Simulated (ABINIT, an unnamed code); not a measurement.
# BAs (P6_3mc): one start, several treatments of the self-energy

Wanted: the gap of BAs (P6_3mc) under several approximations, with cost.

Program: ABINIT 10.8.3. Level of theory: LDA and many-body steps on it, plane waves. Results are calculated unless marked as measured.

## 1. Starting point

Symmetry: P6_3mc, No. 186, hexagonal system. The conventional cell has a = 3.391 Å, b = 3.391 Å, c = 5.610 Å, α = 90.00°, β = 90.00°, γ = 120.00°. B has 4 As at 2.08 to 2.10 Å nearest. Nearest to As lie 4 B at 2.08 to 2.10 Å. Farther neighbours are not listed.

The cell and positions are those that the Materials Project relaxed with its own functionals (PBE, PBE+U or r2SCAN), kept fixed. This is not the form that BAs usually takes at ambient conditions.

## 2. Empty states on the mesh, 3×3×2 mesh, 210 bands

This step: ABINIT 10.8.3; DFT, LDA, plane waves, norm-conserving pseudopotentials.

The sums over transitions need many empty states on a uniform mesh; this step solves for them.

The input, run.abi:

```
acell 3*1.0 Angstrom
rprim 
  3.390934005812 -0.000000000003 0.000000000000
  -1.695467002904 2.936634991591 0.000000000000
  0.000000000000 0.000000000000 5.609546000000
ntypat 2
znucl 5 33
natom 4
typat 1 1 2 2
xred 
  0.333333333333 0.666666666667 0.374676000000
  0.666666666667 0.333333333333 0.874676000000
  0.333333333333 0.666666666667 0.000323000000
  0.666666666667 0.333333333333 0.500323000000
pp_dirpath "pseudos"
pseudos "B.upf, As.upf"
ecut 44
ngkpt 3 3 2
nshiftk 1
shiftk 0 0 0
kptopt 1
chksymbreak 0
iscf -2
irdden 1
istwfk *1
nband 210
nbdbuf 18
tolwfr 1e-09
nstep 60
prtvol 0
indata_prefix "in"
outdata_prefix "out"
tmpdata_prefix "tmp"
```

Started as:

```console
> OMP_NUM_THREADS=1 mpirun -n 4 abinit run.abi > log
```

Numbers of over 12 decimals in the logs are rounded to 6 here.

The program printed:

```text
.Version 10.8.3 of ABINIT. v10.8.2 released Aug 2026.

 Symmetries : space group P6_3 m c (#186); Bravais hP (primitive hexag.)
[... echo of the input left out ...]
== DATASET  1 ==================================================================
-   mpi_nproc: 4, omp_nthreads: 1 (-1 if OMP is not activated)

--- !DatasetInfo
iteration_state: {dtset: 1, }
dimensions: {natom: 4, nkpt: 6, mband: 210, nsppol: 1, nspinor: 1, nspden: 1, mpw: 5275, }
cutoff_energies: {ecut:  44.0, pawecutdg:  -1.0, }
[...]
4.35569    4.35569    4.38228    4.39938    4.39938    4.42924    4.44271    4.44271
   4.47363    4.50687    4.50757    4.50898    4.51552    4.51596    4.51970    4.52774
   4.53227    4.55139
 prteigrs : prtvol=0 or 1, do not print more k-points.

== END DATASET(S) ==============================================================
================================================================================

 -outvars: echo values of variables after computation  --------
            nband         210
             nkpt           6
          spgroup         186
 [... the other variables as echoed above ...]

 Calculation completed.
```

It took 79 s on 4 MPI ranks of Arm Neoverse V2, shared host; peak memory 0.41 GiB; 5.2 min of CPU time.

This step gave:

- gap: 1.377 eV
- k of the valence top: 0, 0, 0
- k of the conduction bottom: 0.3333, 0.3333, 0
- least direct gap: 2.029 eV
- k points computed: 6
- lowest point of the top converged band, above the valence top: 104.9747 eV

On this mesh the gap is 1.377 eV.

The density comes from a self-consistent run that is not shown.

## 3. Screening, 3×3×2 mesh, 94 bands, screening to 141.5 eV

The RPA dielectric matrix is built and inverted for each q.

This step: RPA screening on LDA, plane waves, norm-conserving pseudopotentials.

run.abi, as its differences from that of step 2:

```diff
@@ -22,10 +22,11 @@
 chksymbreak 0
-iscf -2
-irdden 1
 istwfk *1
-nband 210
-nbdbuf 18
-tolwfr 1e-09
-nstep 60
-prtvol 0
+occopt 1
+irdwfk 1
+optdriver 3
+nband 94
+ecuteps 5.2
+inclvkb 2
+awtr 1
+symchi 1
 indata_prefix "in"
```

The program printed:

```text
.Version 10.8.3 of ABINIT. v10.8.2 released Aug 2026.

 Symmetries : space group P6_3 m c (#186); Bravais hP (primitive hexag.)
[... echo of the input left out ...]
== DATASET  1 ==================================================================
-   mpi_nproc: 4, omp_nthreads: 1 (-1 if OMP is not activated)

--- !DatasetInfo
iteration_state: {dtset: 1, }
dimensions: {natom: 4, nkpt: 6, mband: 94, nsppol: 1, nspinor: 1, nspden: 1, mpw: 5275, }
cutoff_energies: {ecut:  44.0, pawecutdg:  -1.0, }
electrons: {nelect:   5.20000000E+01, charge:   0.00000000E+00, occopt:   1.00000000E+00, tsmear:   1.00000000E-02, }

 SCREENING: Calculation of the susceptibility and dielectric matrices

 Based on a program developped by R.W. Godby, V. Olevano, G. Onida, and L. Reining.
 Incorporated in ABINIT by V. Olevano, G.-M. Rignanese, and M. Torrent.
.Using double precision arithmetic ; gwpc =  8

[... cell and pseudopotentials left out ...]
--------------------------------------------------------------------------------

 ==== K-mesh for the wavefunctions ====
 Number of points in the irreducible wedge :     6
[... list of points left out ...]
 Together with 12 symmetry operations and time-reversal symmetry
 yields    18 points in the full Brillouin Zone.

 ==== Q-mesh for the screening function ====
 Number of points in the irreducible wedge :     6
[... list of points left out ...]
 Together with 12 symmetry operations and time-reversal symmetry
 yields    18 points in the full Brillouin Zone.

 setmesh: FFT mesh size selected  =    27x   27x   48
          total number of points  =        34992

 vcoul_init : cutoff-mode = AUXILIARY_FUNCTION
 q-points for optical limit:   1
     1)      0.000010    0.000020    0.000030

- screening: taking advantage of time-reversal symmetry
- Maximum band index for partially occupied states nbvw = 26
- Remaining bands to be divided among processors   nbcw = 68
- Number of bands treated by each node ~17

 Number of electrons calculated from density =   52.0000; Expected =   52.0000
 average of density, n =  0.137946
 r_s =    1.2006
 omega_plasma =   35.8270 [eV]

 calculating chi0 at frequencies [eV] :
  1    0.000000E+00    0.000000E+00
  2    0.000000E+00    3.582700E+01

--------------------------------------------------------------------------------
  q-point number  1        q = ( 0.000000, 0.000000, 0.000000) [r.l.u.]
--------------------------------------------------------------------------------
[... chi0 elements left out ...]
 For q-point:  0.000010 0.000020 0.000030
  dielectric constant =  14.0730
  dielectric constant without local fields =  15.6358

  Average fulfillment of the sum rule on Im[epsilon] for q-point    1 :     33.11  [%]
[... wings left out ...]
  q-point number  2        q = ( 0.333333, 0.000000, 0.000000) [r.l.u.]
--------------------------------------------------------------------------------
[... chi0 elements left out ...]
  Average fulfillment of the sum rule on Im[epsilon] for q-point    2 :     35.46  [%]

 [... 4 further q-points ...]
```

It took 18 s on 4 MPI ranks; peak memory 1 GiB.

This step gave:

```yaml
eps_infinity_with_local_fields_on_this_mesh_along_the_program_s_q_direction: 14.07
the_same_without_local_fields: 15.64
plasma_frequency: 35.83 eV
plane_waves_in_the_screening_matrix: 233
```

Local fields lower ε∞ by 10 %. On a Γ-centred mesh this coarse the value itself is usually too large, while a short band sum pulls it down.

## 4. G0W0, Godby-Needs plasmon pole

The self-energy is evaluated for the states that the input lists, and the levels follow from it, in one-shot runs by the linearised quasiparticle equation.

This step: G0W0 on LDA, plane waves, norm-conserving pseudopotentials.

run.abi, as its differences from that of step 3:

```diff
@@ -25,8 +25,17 @@
 irdwfk 1
-optdriver 3
+optdriver 4
 nband 94
+gwcalctyp 0
+ecutsigx 44
+symsigma 1
+nkptgw 2
+kptgw 
+  0.0000000000 0.0000000000 0.0000000000
+  0.3333333333 0.3333333333 0.0000000000
+bdgw 
+  25 29
+  24 29
 ecuteps 5.2
-inclvkb 2
-awtr 1
-symchi 1
+irdscr 1
+ppmodel 1
 indata_prefix "in"
```

The program printed:

```text
.Version 10.8.3 of ABINIT. v10.8.2 released Aug 2026.

 Symmetries : space group P6_3 m c (#186); Bravais hP (primitive hexag.)
[... echo of the input left out ...]
== DATASET  1 ==================================================================
-   mpi_nproc: 4, omp_nthreads: 1 (-1 if OMP is not activated)

--- !DatasetInfo
iteration_state: {dtset: 1, }
dimensions: {natom: 4, nkpt: 6, mband: 94, nsppol: 1, nspinor: 1, nspden: 1, mpw: 5275, }
cutoff_energies: {ecut:  44.0, pawecutdg:  -1.0, }
electrons: {nelect:   5.20000000E+01, charge:   0.00000000E+00, occopt:   1.00000000E+00, tsmear:   1.00000000E-02, }

 SIGMA: Calculation of the GW corrections

 Based on a program developped by R.W. Godby, V. Olevano, G. Onida, and L. Reining.
 Incorporated in ABINIT by V. Olevano, G.-M. Rignanese, and M. Torrent.
.Using double precision arithmetic ; gwpc =  8

[... cell and pseudopotentials left out ...]
--------------------------------------------------------------------------------

 ==== K-mesh for the wavefunctions ====
 Number of points in the irreducible wedge :     6
[... list of points left out ...]
 Together with 12 symmetry operations and time-reversal symmetry
 yields    18 points in the full Brillouin Zone.

 ==== Q-mesh for screening function ====
 Number of points in the irreducible wedge :     6
[... list of points left out ...]
 Together with 12 symmetry operations and time-reversal symmetry
 yields    18 points in the full Brillouin Zone.

 vcoul_init : cutoff-mode = AUXILIARY_FUNCTION
 q-points for optical limit:   1
     1)      0.000010    0.000020    0.000030
 setmesh: FFT mesh size selected  =    36x   36x   64
          total number of points  =        82944

 Number of electrons calculated from density =   52.0000; Expected =   52.0000
 average of density, n =  0.137946
 r_s =    1.2006
 omega_plasma =   35.8270 [eV]

 === KS Band Gaps ===
  >>>> For spin  1
   Minimum direct gap =   2.0288 [eV], located at k-point      :   0.0000  0.0000  0.0000
   Fundamental gap    =   1.3774 [eV], Top of valence bands at :   0.0000  0.0000  0.0000
                                       Bottom of conduction at :   0.3333  0.3333  0.0000
 SIGMA fundamental parameters:
 PLASMON POLE MODEL  1
 number of plane-waves for SigmaX                 5275
 number of plane-waves for SigmaC and W            233
 number of plane-waves for wavefunctions          5275
 number of bands                                    94
 number of independent spin polarizations            1
 number of spinorial components                      1
 number of k-points in IBZ                           6
 number of q-points in IBZ                           6
 number of symmetry operations                      12
 number of k-points in BZ                           18
 number of q-points in BZ                           18
 number of frequencies for dSigma/dE                 9
 frequency step for dSigma/dE [eV]                0.25
 number of omega for Sigma on real axis              0
 max omega for Sigma on real axis  [eV]           0.00
 zcut for avoiding poles [eV]                     0.10

 EPSILON^-1 parameters (SCR file):
 dimension of the eps^-1 matrix on file            233
 dimension of the eps^-1 matrix used               233
 number of plane-waves for wavefunctions          5275
 number of bands                                    94
 number of q-points in IBZ                           6
 number of frequencies                               2
 number of real frequencies                          1
 number of imag frequencies                          1

 matrix elements of self-energy operator (all in [eV])

 Perturbative Calculation

--- !SelfEnergy_ee
iteration_state: {dtset: 1, }
kpoint     : [   0.000,    0.000,    0.000, ]
spin       : 1
KS_gap     :    2.029
QP_gap     :    2.708
Delta_QP_KS:    0.680
data: !SigmaeeData |
     Band     E0 <VxcDFT>   SigX SigC(E0)      Z dSigC/dE  Sig(E)    E-E0       E
       25   7.671 -14.446 -15.805   1.508   0.806  -0.240 -14.326   0.121   7.792
       26   7.671 -14.446 -15.805   1.508   0.806  -0.240 -14.326   0.121   7.792
       27   9.700 -13.516  -8.127  -4.395   0.806  -0.241 -12.715   0.800  10.500
       28  10.385 -12.997  -7.858  -3.986   0.811  -0.233 -12.061   0.936  11.321
       29  10.385 -12.997  -7.858  -3.986   0.811  -0.233 -12.061   0.936  11.321

--- !SelfEnergy_ee
iteration_state: {dtset: 1, }
kpoint     : [   0.333,    0.333,    0.000, ]
spin       : 1
KS_gap     :    5.814
QP_gap     :    6.513
Delta_QP_KS:    0.699
data: !SigmaeeData |
     Band     E0 <VxcDFT>   SigX SigC(E0)      Z dSigC/dE  Sig(E)    E-E0       E
       24   3.000 -12.834 -15.443   2.458   0.795  -0.258 -12.954  -0.121   2.879
       25   3.000 -12.834 -15.443   2.458   0.795  -0.258 -12.954  -0.121   2.879
       26   3.235 -12.875 -15.439   2.396   0.796  -0.256 -13.009  -0.134   3.101
       27   9.049 -10.480  -5.915  -3.880   0.824  -0.213  -9.915   0.565   9.614
       28  13.592 -13.579  -6.965  -5.312   0.785  -0.274 -12.557   1.022  14.614
       29  13.592 -13.579  -6.965  -5.312   0.785  -0.274 -12.557   1.022  14.614

== END DATASET(S) ==============================================================
================================================================================

 -outvars: echo values of variables after computation  --------
           etotal      0.0000000000E+00
            nband          94
             nkpt           6
          spgroup         186
 [... the other variables as echoed above ...]

 Calculation completed.
```

Elapsed: 6.9 s, on 4 MPI ranks; peak memory 0.76 GiB; 27 s of CPU time.

Numbers from this step:

* G0W0 gap on the points computed: 1.822 eV
* starting gap on the mesh: 1.377 eV
* k of the valence top: 0, 0, 0
* k of the conduction bottom: 0.3333, 0.3333, 0
* Z at the valence top: 0.806
* Z at the conduction bottom: 0.824
* least direct G0W0 gap on the computed points: 2.708 eV

The gap on the mesh goes from 1.38 eV to 1.82 eV, a correction of +0.44 eV.

## 5. G0W0, von der Linden-Horsch plasmon pole

run.abi, as its differences from that of step 4:

```diff
@@ -39,3 +39,3 @@
 irdscr 1
-ppmodel 1
+ppmodel 3
 indata_prefix "in"
```

The program printed:

```text
.Version 10.8.3 of ABINIT. v10.8.2 released Aug 2026.

 Symmetries : space group P6_3 m c (#186); Bravais hP (primitive hexag.)
[... echo of the input left out ...]
== DATASET  1 ==================================================================
-   mpi_nproc: 4, omp_nthreads: 1 (-1 if OMP is not activated)

--- !DatasetInfo
iteration_state: {dtset: 1, }
dimensions: {natom: 4, nkpt: 6, mband: 94, nsppol: 1, nspinor: 1, nspden: 1, mpw: 5275, }
cutoff_energies: {ecut:  44.0, pawecutdg:  -1.0, }
electrons: {nelect:   5.20000000E+01, charge:   0.00000000E+00, occopt:   1.00000000E+00, tsmear:   1.00000000E-02, }

 SIGMA: Calculation of the GW corrections

 Based on a program developped by R.W. Godby, V. Olevano, G. Onida, and L. Reining.
 Incorporated in ABINIT by V. Olevano, G.-M. Rignanese, and M. Torrent.
.Using double precision arithmetic ; gwpc =  8

[... cell and pseudopotentials left out ...]
--------------------------------------------------------------------------------

 ==== K-mesh for the wavefunctions ====
 Number of points in the irreducible wedge :     6
[... list of points left out ...]
 Together with 12 symmetry operations and time-reversal symmetry
 yields    18 points in the full Brillouin Zone.

 ==== Q-mesh for screening function ====
 Number of points in the irreducible wedge :     6
[... list of points left out ...]
 Together with 12 symmetry operations and time-reversal symmetry
 yields    18 points in the full Brillouin Zone.

 vcoul_init : cutoff-mode = AUXILIARY_FUNCTION
 q-points for optical limit:   1
     1)      0.000010    0.000020    0.000030
 setmesh: FFT mesh size selected  =    36x   36x   64
          total number of points  =        82944

 Number of electrons calculated from density =   52.0000; Expected =   52.0000
[...]
number of omega for Sigma on real axis              0
 max omega for Sigma on real axis  [eV]           0.00
 zcut for avoiding poles [eV]                     0.10

 EPSILON^-1 parameters (SCR file):
 dimension of the eps^-1 matrix on file            233
 dimension of the eps^-1 matrix used               233
 number of plane-waves for wavefunctions          5275
 number of bands                                    94
 number of q-points in IBZ                           6
 number of frequencies                               2
 number of real frequencies                          1
 number of imag frequencies                          1

 matrix elements of self-energy operator (all in [eV])

 Perturbative Calculation

--- !SelfEnergy_ee
iteration_state: {dtset: 1, }
kpoint     : [   0.000,    0.000,    0.000, ]
spin       : 1
KS_gap     :    2.029
QP_gap     :    2.840
Delta_QP_KS:    0.811
data: !SigmaeeData |
     Band     E0 <VxcDFT>   SigX SigC(E0)      Z dSigC/dE  Sig(E)    E-E0       E
       25   7.671 -14.446 -15.805   1.037   0.868  -0.152 -14.725  -0.279   7.393
       26   7.671 -14.446 -15.805   1.037   0.868  -0.152 -14.725  -0.279   7.393
       27   9.700 -13.516  -8.127  -4.777   0.871  -0.148 -12.983   0.532  10.233
[...]
--- !SelfEnergy_ee
iteration_state: {dtset: 1, }
kpoint     : [   0.333,    0.333,    0.000, ]
spin       : 1
KS_gap     :    5.814
QP_gap     :    6.677
Delta_QP_KS:    0.863
data: !SigmaeeData |
     Band     E0 <VxcDFT>   SigX SigC(E0)      Z dSigC/dE  Sig(E)    E-E0       E
[...]
28  13.592 -13.579  -6.965  -5.587   0.861  -0.162 -12.695   0.884  14.476
       29  13.592 -13.579  -6.965  -5.587   0.861  -0.162 -12.695   0.884  14.476

== END DATASET(S) ==============================================================
================================================================================

 -outvars: echo values of variables after computation  --------
           etotal      0.0000000000E+00
            nband          94
             nkpt           6
          spgroup         186
 [... the other variables as echoed above ...]

 Calculation completed.
```

Run time: 4.5 s. Hardware: 4 MPI ranks; peak memory 0.67 GiB; 18 s of CPU time.

Numbers from this step:

- G0W0 gap on the points computed: 1.830 eV
- starting gap on the mesh: 1.377 eV
- k of the valence top: 0, 0, 0
- k of the conduction bottom: 0.3333, 0.3333, 0
- Z at the valence top: 0.868
- Z at the conduction bottom: 0.886
- least direct G0W0 gap on the computed points: 2.840 eV

Against G0W0 in ABINIT (3×3×2 mesh, 94 bands, screening to 141.5 eV, Godby-Needs plasmon pole), the gap moves by +0.008 eV.

(Part 1 of 2 ends here.)

[Paths, hosts, dates, memory and timing lines, banners, echoed tables and standing remarks are left out of the program output.]

[Logs are printed without paths, hosts, clocks, repeated set-up lines and the standing remarks that a program may print on its own settings, such as how far it seeks lower states.]

[Runs of the session that timed out or met a known fault of the program may be left out.]

[Hosts, paths, dates, database ids (printed as entryN), source tags and the programs' standing remarks are cut or masked in the printed files.]

[G0W0 gaps are taken among the corrected bands and points alone; a level outside them can change the order at an edge.]

[Where the unnamed code stands beside ABINIT at settings called matched, ABINIT's density can come from a denser mesh and the files from another edition; pairs whose starting gaps differed by over 0.03 eV were left out, so agreement reads better than it is.]
